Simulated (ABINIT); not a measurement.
# A GW chain in ABINIT: SnS2 (P6_3mc), part 2 of 3

Aim: the G0W0 gap of SnS2 (P6_3mc) on PBEsol, step by step.

ABINIT 10.8.3; PBEsol and many-body steps on it, plane waves. Known limits of the many-body steps: not at the basis limit; no spin-orbit coupling; coarse k mesh.

So far. Step 2 (Ground state): The gap is indirect, with the least direct gap 0.21 eV higher.

**3. Bands along the symmetry lines**

Level of this step: DFT, PBEsol, plane waves, norm-conserving pseudopotentials (ABINIT).

The cheap functional maps the bands first; the places of the edges decide which points the dearer methods must see.

File run.abi:

```
acell 3*1.0 Angstrom
rprim 
  3.675846880480 -0.000000000020 0.000000000000
  -1.837923440222 3.183376778928 0.000000000000
  0.000000000000 0.000000000000 12.338948620000
ntypat 2
znucl 50 16
natom 6
typat 1 1 2 2 2 2
xred 
  0.333333333333 0.666666666667 0.625000000000
  0.666666666667 0.333333333333 0.125000000000
  0.666666666667 0.333333333333 0.743404120000
  0.333333333333 0.666666666667 0.243404120000
  0.000000000000 0.000000000000 0.006587810000
  0.000000000000 0.000000000000 0.506587810000
pp_dirpath "pseudos"
pseudos "Sn.upf, S.upf"
ecut 38
iscf -2
irdden 1
kptopt 0
nkpt 75
kpt 
  0.00000000 0.00000000 0.00000000
  0.06250000 0.00000000 0.00000000
  0.12500000 0.00000000 0.00000000
  0.18750000 0.00000000 0.00000000
  0.25000000 0.00000000 0.00000000
  0.31250000 0.00000000 0.00000000
  0.37500000 0.00000000 0.00000000
  0.43750000 0.00000000 0.00000000
  0.50000000 0.00000000 0.00000000
  0.47916667 0.04166667 0.00000000
  0.45833333 0.08333333 0.00000000
  0.43750000 0.12500000 0.00000000
  0.41666666 0.16666666 0.00000000
  0.39583333 0.20833333 0.00000000
  0.37500000 0.25000000 0.00000000
  0.35416666 0.29166666 0.00000000
  0.33333333 0.33333333 0.00000000
  0.29166666 0.29166666 0.00000000
  0.25000000 0.25000000 0.00000000
  0.20833333 0.20833333 0.00000000
  0.16666666 0.16666666 0.00000000
  0.12500000 0.12500000 0.00000000
  0.08333333 0.08333333 0.00000000
  0.04166667 0.04166667 0.00000000
  0.00000000 0.00000000 0.00000000
  0.00000000 0.00000000 0.06250000
  0.00000000 0.00000000 0.12500000
  0.00000000 0.00000000 0.18750000
  0.00000000 0.00000000 0.25000000
  0.00000000 0.00000000 0.31250000
  0.00000000 0.00000000 0.37500000
  0.00000000 0.00000000 0.43750000
  0.00000000 0.00000000 0.50000000
  0.06250000 0.00000000 0.50000000
  0.12500000 0.00000000 0.50000000
  0.18750000 0.00000000 0.50000000
  0.25000000 0.00000000 0.50000000
  0.31250000 0.00000000 0.50000000
  0.37500000 0.00000000 0.50000000
  0.43750000 0.00000000 0.50000000
  0.50000000 0.00000000 0.50000000
  0.47916667 0.04166667 0.50000000
  0.45833333 0.08333333 0.50000000
  0.43750000 0.12500000 0.50000000
  0.41666666 0.16666666 0.50000000
  0.39583333 0.20833333 0.50000000
  0.37500000 0.25000000 0.50000000
  0.35416666 0.29166666 0.50000000
  0.33333333 0.33333333 0.50000000
  0.29166666 0.29166666 0.50000000
  0.25000000 0.25000000 0.50000000
  0.20833333 0.20833333 0.50000000
  0.16666666 0.16666666 0.50000000
  0.12500000 0.12500000 0.50000000
  0.08333333 0.08333333 0.50000000
  0.04166667 0.04166667 0.50000000
  0.00000000 0.00000000 0.50000000
  0.50000000 0.00000000 0.50000000
  0.50000000 0.00000000 0.43750000
  0.50000000 0.00000000 0.37500000
  0.50000000 0.00000000 0.31250000
  0.50000000 0.00000000 0.25000000
  0.50000000 0.00000000 0.18750000
  0.50000000 0.00000000 0.12500000
  0.50000000 0.00000000 0.06250000
  0.50000000 0.00000000 0.00000000
  0.33333333 0.33333333 0.50000000
  0.33333333 0.33333333 0.43750000
  0.33333333 0.33333333 0.37500000
  0.33333333 0.33333333 0.31250000
  0.33333333 0.33333333 0.25000000
  0.33333333 0.33333333 0.18750000
  0.33333333 0.33333333 0.12500000
  0.33333333 0.33333333 0.06250000
  0.33333333 0.33333333 0.00000000
istwfk *1
nband 41
nbdbuf 2
tolwfr 1e-08
nstep 40
prtwf 0
prtvol 0
indata_prefix "in"
outdata_prefix "out"
tmpdata_prefix "tmp"
```

On the command line:

```
> OMP_NUM_THREADS=1 mpirun -n 8 abinit run.abi > log
```

Numbers of over 12 decimals in the logs are rounded to 6 here.

The program printed:

```text
.Version 10.8.3 of ABINIT. v10.8.2 released Aug 2026.

 Symmetries : space group P6_3 m c (#186); Bravais hP (primitive hexag.)
[... echo of the input left out ...]
== DATASET  1 ==================================================================
-   mpi_nproc: 8, omp_nthreads: 1 (-1 if OMP is not activated)

--- !DatasetInfo
iteration_state: {dtset: 1, }
dimensions: {natom: 6, nkpt: 75, mband: 41, nsppol: 1, nspinor: 1, nspden: 1, mpw: 11033, }
cutoff_energies: {ecut:  38.0, pawecutdg:  -1.0, }
electrons: {nelect:   6.80000000E+01, charge:   0.00000000E+00, occopt:   1.00000000E+00, tsmear:   1.00000000E-02, }

 Real(R)+Recip(G) space primitive vectors, cartesian coordinates (Bohr,Bohr^-1):
 R(1)=  6.9463439  0.0000000  0.0000000  G(1)=  0.1439606  0.0831157  0.0000000
 R(2)= -3.4731719  6.0157103  0.0000000  G(2)=  0.0000000  0.1662314  0.0000000
 R(3)=  0.0000000  0.0000000 23.3172336  G(3)=  0.0000000  0.0000000  0.0428867
 Unit cell volume ucvol=  9.7436172E+02 bohr^3
 Angles (23,13,12)=  9.00000000E+01  9.00000000E+01  1.20000000E+02 degrees

 getcut: wavevector=  0.0000  0.0000  0.0000  ngfft=  40  40 135
         ecut(hartree)=     38.000   => boxcut(ratio)=   2.07096

--- Pseudopotential description ------------------------------------------------
- Sn Generated using ONCVPSP code by D. R. Hamann
- 50.00000  22.00000  180301                  znucl, zion, pspdat
12 -116133 2 -1 1628                          pspcod,pspxc,lmax,lloc,mmax
     nproj     2     2     2
  pspatm : epsatm=   27.40034533
         --- l  ekb(1:nproj) -->
             0    9.713037   -0.634809
             1    4.010174   -0.276233
             2   -2.400688   -0.611864
 pspatm: atomic psp has been read  and splines computed

- S Generated using ONCVPSP code by D. R. Hamann
- 16.00000   6.00000  180301                  znucl, zion, pspdat
12 -116133 2 -1 1146                          pspcod,pspxc,lmax,lloc,mmax
     nproj     2     2     2
  pspatm : epsatm=    8.71840686
         --- l  ekb(1:nproj) -->
[...]
pspatm: atomic psp has been read  and splines computed

--------------------------------------------------------------------------------

================================================================================
 prteigrs : about to open file out_EIG
 Non-SCF case, kpt    1 (  0.00000  0.00000  0.00000), residuals and eigenvalues=
  3.52E-09  7.90E-09  5.67E-09  8.55E-09  2.43E-09  3.96E-09  2.18E-09  2.62E-09
  2.19E-09  5.37E-09  2.33E-09  9.15E-09  9.82E-09  7.48E-09  1.51E-09  3.08E-09
  1.27E-09  5.38E-09  7.48E-09  6.17E-09  9.51E-09  4.13E-09  5.18E-09  1.57E-09
[...]
6.69E-09
 -4.5847E+00 -4.5847E+00 -2.9610E+00 -2.9610E+00 -2.9610E+00 -2.9610E+00
 -2.9610E+00 -2.9610E+00 -6.2017E-01 -6.2017E-01 -6.2016E-01 -6.2016E-01
 -6.1874E-01 -6.1868E-01 -6.1771E-01 -6.1771E-01 -6.1768E-01 -6.1768E-01
[...]
2.6397E-03  6.8973E-03  6.8973E-03  1.4152E-02  2.5780E-02  2.5780E-02
  1.0499E-01  1.1658E-01  1.1658E-01  1.3073E-01  2.4150E-01  2.4150E-01
  3.4712E-01  3.6250E-01  3.6250E-01  3.9598E-01  4.1958E-01

--- !ResultsGS
iteration_state: {dtset: 1, }
comment   : Summary of ground state results
lattice_vectors:
- [  6.9463439,  -0.0000000,   0.0000000, ]
- [ -3.4731719,   6.0157103,   0.0000000, ]
- [  0.0000000,   0.0000000,  23.3172336, ]
lattice_lengths: [   6.94634,    6.94634,   23.31723, ]
lattice_angles: [ 90.000,  90.000, 120.000, ] # degrees, (23, 13, 12)
lattice_volume:   9.7436172E+02
convergence: {deltae:  0.000E+00, res2:  0.000E+00, residm:  9.995E-09, diffor:  0.000E+00, }
etotal    :  -4.86999109E+02
entropy   :   0.00000000E+00
fermie    :   1.42471342E-01
cartesian_stress_tensor: null
pressure_GPa: null
xred      :
- [  3.3333E-01,   6.6667E-01,   6.2500E-01, Sn]
- [  6.6667E-01,   3.3333E-01,   1.2500E-01, Sn]
- [  6.6667E-01,   3.3333E-01,   7.4340E-01,  S]
- [  3.3333E-01,   6.6667E-01,   2.4340E-01,  S]
- [  1.8504E-17,   1.1102E-16,   6.5878E-03,  S]
- [  1.8504E-17,   1.1102E-16,   5.0659E-01,  S]
cartesian_forces: null
force_length_stats: {min: null, max: null, mean: null, }

 Integrated electronic density in atomic spheres:
 ------------------------------------------------
 Atom  Sphere_radius  Integrated_density
[...]
================================================================================

 ----iterations are completed or convergence reached----

 Mean square residual over all n,k,spin=   49.142E-10; max=  99.949E-10
 reduced coordinates (array xred) for    6 atoms
[...]
0.000000000000      0.000000000000      0.006587810000
       0.000000000000      0.000000000000      0.506587810000

 cartesian coordinates (angstrom) at end:
    1      1.2e-11     2.122251     7.711843
    2      1.837923     1.061126     1.542369
    3      1.837923     1.061126     9.172825
    4      1.2e-11     2.122251     3.003351
    5     -0.000000     0.000000     0.081287
    6     -0.000000     0.000000     6.250761
 length scales=  1.889726125908  1.889726125908  1.889726125908 bohr
              =  1.000000000000  1.000000000000  1.000000000000 angstroms
 prteigrs : about to open file out_EIG
 Eigenvalues (hartree) for nkpt=  75  k points:
 kpt#   1, nband= 41, wtk=  1.00000, kpt=  0.0000  0.0000  0.0000 (reduced coord)
[...]
kpt#   2, nband= 41, wtk=  1.00000, kpt=  0.0625  0.0000  0.0000 (reduced coord)
[...]
kpt#   3, nband= 41, wtk=  1.00000, kpt=  0.1250  0.0000  0.0000 (reduced coord)
[...]
kpt#  74, nband= 41, wtk=  1.00000, kpt=  0.3333  0.3333  0.0625 (reduced coord)
[...]
0.41944
 kpt#  75, nband= 41, wtk=  1.00000, kpt=  0.3333  0.3333  0.0000 (reduced coord)
[...]
0.00264    0.00690    0.00690    0.01415    0.02578    0.02578    0.10499    0.11658
   0.11658    0.13073    0.24150    0.24150    0.34712    0.36250    0.36250    0.39598
   0.41958

== END DATASET(S) ==============================================================
================================================================================

 -outvars: echo values of variables after computation  --------
            nband          41
             nkpt          75
          spgroup         186
 [... the other variables as echoed above ...]

 Calculation completed.
```

Elapsed: 3.6 min, on 8 MPI ranks of Arm Neoverse N1, shared host; peak memory 1.2 GiB; 29 min of CPU time.

Numbers from this step:

| Item | Value |
| --- | --- |
| gap | 1.316 eV |
| k of the valence top | 0.125, 0.125, 0 |
| k of the conduction bottom | 0.5, 0, 0 |
| least direct gap | 1.545 eV |

The gap is 1.316 eV, −0.016 eV from the run before at this level.

The electronic bands at the labelled points (eV, zero at the top of the highest filled band):

| point | band 31 | band 32 | band 33 | band 34 | band 35 | band 36 | band 37 | band 38 |
| --- | --- | --- | --- | --- | --- | --- | --- | --- |
| Γ | -0.23 | -0.16 | -0.16 | -0.06 | 1.90 | 2.88 | 3.57 | 3.66 |
| halfway | -1.09 | -0.22 | -0.10 | -0.07 | 2.36 | 2.60 | 4.58 | 5.08 |
| M | -0.72 | -0.43 | -0.31 | -0.23 | 1.32 | 1.61 | 4.48 | 4.76 |
| halfway | -0.94 | -0.83 | -0.42 | -0.36 | 2.19 | 2.35 | 5.49 | 5.70 |
| K | -1.04 | -0.72 | -0.72 | -0.34 | 2.68 | 2.68 | 5.55 | 5.97 |
| halfway | -0.98 | -0.71 | -0.65 | -0.02 | 2.70 | 2.91 | 5.36 | 5.53 |
| Γ | -0.23 | -0.16 | -0.16 | -0.06 | 1.90 | 2.88 | 3.57 | 3.66 |
| halfway | -0.22 | -0.22 | -0.17 | -0.17 | 2.10 | 2.77 | 3.59 | 3.64 |
| A | -0.19 | -0.19 | -0.19 | -0.19 | 2.48 | 2.48 | 3.61 | 3.61 |
| halfway | -0.48 | -0.48 | -0.14 | -0.14 | 2.48 | 2.48 | 4.84 | 4.84 |
| L | -0.60 | -0.60 | -0.33 | -0.33 | 1.53 | 1.53 | 4.58 | 4.58 |
| halfway | -0.85 | -0.85 | -0.45 | -0.45 | 2.29 | 2.29 | 5.59 | 5.59 |
| H | -0.68 | -0.68 | -0.68 | -0.68 | 2.61 | 2.61 | 6.09 | 6.09 |
| halfway | -0.98 | -0.98 | -0.19 | -0.19 | 2.81 | 2.81 | 5.35 | 5.35 |
| A | -0.19 | -0.19 | -0.19 | -0.19 | 2.48 | 2.48 | 3.61 | 3.61 |
| jump to L | -0.60 | -0.60 | -0.33 | -0.33 | 1.53 | 1.53 | 4.58 | 4.58 |
| halfway | -0.71 | -0.41 | -0.40 | -0.26 | 1.39 | 1.60 | 4.51 | 4.69 |
| M | -0.72 | -0.43 | -0.31 | -0.23 | 1.32 | 1.61 | 4.48 | 4.76 |
| jump to H | -0.68 | -0.68 | -0.68 | -0.68 | 2.61 | 2.61 | 6.09 | 6.09 |
| halfway | -0.93 | -0.70 | -0.70 | -0.44 | 2.64 | 2.64 | 5.72 | 6.03 |
| K | -1.04 | -0.72 | -0.72 | -0.34 | 2.68 | 2.68 | 5.55 | 5.97 |

**4. Empty states on the mesh, 3×3×1 mesh, 183 bands**

The sums over transitions need many empty states on a uniform mesh; this step solves for them.

File run.abi:

```
acell 3*1.0 Angstrom
rprim 
  3.675846880480 -0.000000000020 0.000000000000
  -1.837923440222 3.183376778928 0.000000000000
  0.000000000000 0.000000000000 12.338948620000
ntypat 2
znucl 50 16
natom 6
typat 1 1 2 2 2 2
xred 
  0.333333333333 0.666666666667 0.625000000000
  0.666666666667 0.333333333333 0.125000000000
  0.666666666667 0.333333333333 0.743404120000
  0.333333333333 0.666666666667 0.243404120000
  0.000000000000 0.000000000000 0.006587810000
  0.000000000000 0.000000000000 0.506587810000
pp_dirpath "pseudos"
pseudos "Sn.upf, S.upf"
ecut 38
ngkpt 3 3 1
nshiftk 1
shiftk 0 0 0
kptopt 1
chksymbreak 0
iscf -2
irdden 1
istwfk *1
nband 183
nbdbuf 16
tolwfr 1e-09
nstep 60
prtvol 0
indata_prefix "in"
outdata_prefix "out"
tmpdata_prefix "tmp"
```

On the command line:

```
> OMP_NUM_THREADS=2 mpirun -n 3 abinit run.abi > log
```

The program printed:

```text
.Version 10.8.3 of ABINIT. v10.8.2 released Aug 2026.

 Symmetries : space group P6_3 m c (#186); Bravais hP (primitive hexag.)
[... echo of the input left out ...]
== DATASET  1 ==================================================================
-   mpi_nproc: 3, omp_nthreads: 2 (-1 if OMP is not activated)

--- !DatasetInfo
iteration_state: {dtset: 1, }
dimensions: {natom: 6, nkpt: 3, mband: 183, nsppol: 1, nspinor: 1, nspden: 1, mpw: 11033, }
cutoff_energies: {ecut:  38.0, pawecutdg:  -1.0, }
electrons: {nelect:   6.80000000E+01, charge:   0.00000000E+00, occopt:   1.00000000E+00, tsmear:   1.00000000E-02, }

 Real(R)+Recip(G) space primitive vectors, cartesian coordinates (Bohr,Bohr^-1):
 R(1)=  6.9463439  0.0000000  0.0000000  G(1)=  0.1439606  0.0831157  0.0000000
 R(2)= -3.4731719  6.0157103  0.0000000  G(2)=  0.0000000  0.1662314  0.0000000
 R(3)=  0.0000000  0.0000000 23.3172336  G(3)=  0.0000000  0.0000000  0.0428867
 Unit cell volume ucvol=  9.7436172E+02 bohr^3
 Angles (23,13,12)=  9.00000000E+01  9.00000000E+01  1.20000000E+02 degrees

 getcut: wavevector=  0.0000  0.0000  0.0000  ngfft=  40  40 135
         ecut(hartree)=     38.000   => boxcut(ratio)=   2.07096

--- Pseudopotential description ------------------------------------------------
- Sn Generated using ONCVPSP code by D. R. Hamann
- 50.00000  22.00000  180301                  znucl, zion, pspdat
12 -116133 2 -1 1628                          pspcod,pspxc,lmax,lloc,mmax
     nproj     2     2     2
  pspatm : epsatm=   27.40034533
         --- l  ekb(1:nproj) -->
             0    9.713037   -0.634809
             1    4.010174   -0.276233
             2   -2.400688   -0.611864
 pspatm: atomic psp has been read  and splines computed

- S Generated using ONCVPSP code by D. R. Hamann
- 16.00000   6.00000  180301                  znucl, zion, pspdat
12 -116133 2 -1 1146                          pspcod,pspxc,lmax,lloc,mmax
     nproj     2     2     2
  pspatm : epsatm=    8.71840686
         --- l  ekb(1:nproj) -->
[...]
pspatm: atomic psp has been read  and splines computed

--------------------------------------------------------------------------------

================================================================================
 prteigrs : about to open file out_EIG
 Non-SCF case, kpt    1 (  0.00000  0.00000  0.00000), residuals and eigenvalues=
  5.01E-10  4.73E-10  2.74E-10  6.90E-10  3.27E-10  5.93E-10  3.31E-10  1.75E-10
  6.74E-11  1.05E-10  4.10E-11  8.51E-11  6.73E-11  7.64E-11  8.17E-11  9.12E-11
  8.48E-11  7.29E-11  3.52E-10  8.33E-11  5.78E-10  9.09E-11  3.55E-10  9.45E-10
[...]
2.37E-06  6.09E-07  5.34E-06  3.89E-05  1.26E-05  1.84E-05  4.63E-05
 -4.5847E+00 -4.5847E+00 -2.9610E+00 -2.9610E+00 -2.9610E+00 -2.9610E+00
 -2.9610E+00 -2.9610E+00 -6.2017E-01 -6.2017E-01 -6.2016E-01 -6.2016E-01
 -6.1874E-01 -6.1868E-01 -6.1771E-01 -6.1771E-01 -6.1768E-01 -6.1768E-01
[...]
1.9580E+00  1.9772E+00  1.9864E+00  1.9864E+00  1.9932E+00  1.9932E+00
  1.9963E+00  2.0058E+00  2.0058E+00  2.0060E+00  2.0246E+00  2.0248E+00
[...]
prteigrs : prtvol=0 or 1, do not print more k-points.

--- !ResultsGS
iteration_state: {dtset: 1, }
comment   : Summary of ground state results
lattice_vectors:
- [  6.9463439,  -0.0000000,   0.0000000, ]
- [ -3.4731719,   6.0157103,   0.0000000, ]
- [  0.0000000,   0.0000000,  23.3172336, ]
lattice_lengths: [   6.94634,    6.94634,   23.31723, ]
lattice_angles: [ 90.000,  90.000, 120.000, ] # degrees, (23, 13, 12)
lattice_volume:   9.7436172E+02
convergence: {deltae:  0.000E+00, res2:  0.000E+00, residm:  9.956E-10, diffor:  0.000E+00, }
etotal    :  -4.86999109E+02
entropy   :   0.00000000E+00
fermie    :   1.42471342E-01
cartesian_stress_tensor: null
pressure_GPa: null
xred      :
- [  3.3333E-01,   6.6667E-01,   6.2500E-01, Sn]
- [  6.6667E-01,   3.3333E-01,   1.2500E-01, Sn]
- [  6.6667E-01,   3.3333E-01,   7.4340E-01,  S]
- [  3.3333E-01,   6.6667E-01,   2.4340E-01,  S]
- [  1.8504E-17,   1.1102E-16,   6.5878E-03,  S]
- [  1.8504E-17,   1.1102E-16,   5.0659E-01,  S]
cartesian_forces: null
force_length_stats: {min: null, max: null, mean: null, }

 Integrated electronic density in atomic spheres:
 ------------------------------------------------
 Atom  Sphere_radius  Integrated_density
[...]
================================================================================

 ----iterations are completed or convergence reached----

 Mean square residual over all n,k,spin=   45.671E-11; max=  99.564E-11
 reduced coordinates (array xred) for    6 atoms
[...]
0.000000000000      0.000000000000      0.006587810000
       0.000000000000      0.000000000000      0.506587810000

 cartesian coordinates (angstrom) at end:
    1      1.2e-11     2.122251     7.711843
    2      1.837923     1.061126     1.542369
    3      1.837923     1.061126     9.172825
    4      1.2e-11     2.122251     3.003351
    5     -0.000000     0.000000     0.081287
    6     -0.000000     0.000000     6.250761
 length scales=  1.889726125908  1.889726125908  1.889726125908 bohr
              =  1.000000000000  1.000000000000  1.000000000000 angstroms
 prteigrs : about to open file out_EIG
 Eigenvalues (hartree) for nkpt=   3  k points:
 kpt#   1, nband=183, wtk=  0.11111, kpt=  0.0000  0.0000  0.0000 (reduced coord)
[...]
1.88244    1.89569    1.89857    1.89857    1.92384    1.92384    1.95615    1.95798
   1.95798    1.97720    1.98641    1.98641    1.99315    1.99316    1.99626    2.00581
   2.00582    2.00605    2.02463    2.02482    2.02635    2.03847    2.04029
 prteigrs : prtvol=0 or 1, do not print more k-points.

== END DATASET(S) ==============================================================
================================================================================

 -outvars: echo values of variables after computation  --------
            nband         183
             nkpt           3
          spgroup         186
 [... the other variables as echoed above ...]

 Calculation completed.
```

Wall time 1.7 min (3 MPI ranks); peak memory 0.42 GiB.

This step gave:

```
gap                                                           : 1.901 eV
k of the valence top                                          : 0, 0, 0
k of the conduction bottom                                    : 0.3333, 0, 0
least direct gap                                              : 1.958 eV
k points computed                                             : 3
lowest point of the top converged band, above the valence top : 48.04 eV
```

On this mesh the gap is 1.901 eV. The earlier step found 1.332 eV, so this mesh misses an edge.

[end of part 2 of 3]

[Paths, hosts, dates, memory and timing lines, banners, echoed tables and standing remarks are left out of the program output.]

[Logs are printed without paths, hosts, clocks, repeated set-up lines and the standing remarks that a program may print on its own settings, such as how far it seeks lower states.]

[Runs of the session that timed out or met a known fault of the program may be left out.]

[Hosts, paths, dates, database ids (printed as entryN), source tags and the programs' standing remarks are cut or masked in the printed files.]

[G0W0 gaps are taken among the corrected bands and points alone; a level outside them can change the order at an edge.]

[Where the unnamed code stands beside ABINIT at settings called matched, ABINIT's density can come from a denser mesh and the files from another edition; pairs whose starting gaps differed by over 0.03 eV were left out, so agreement reads better than it is.]
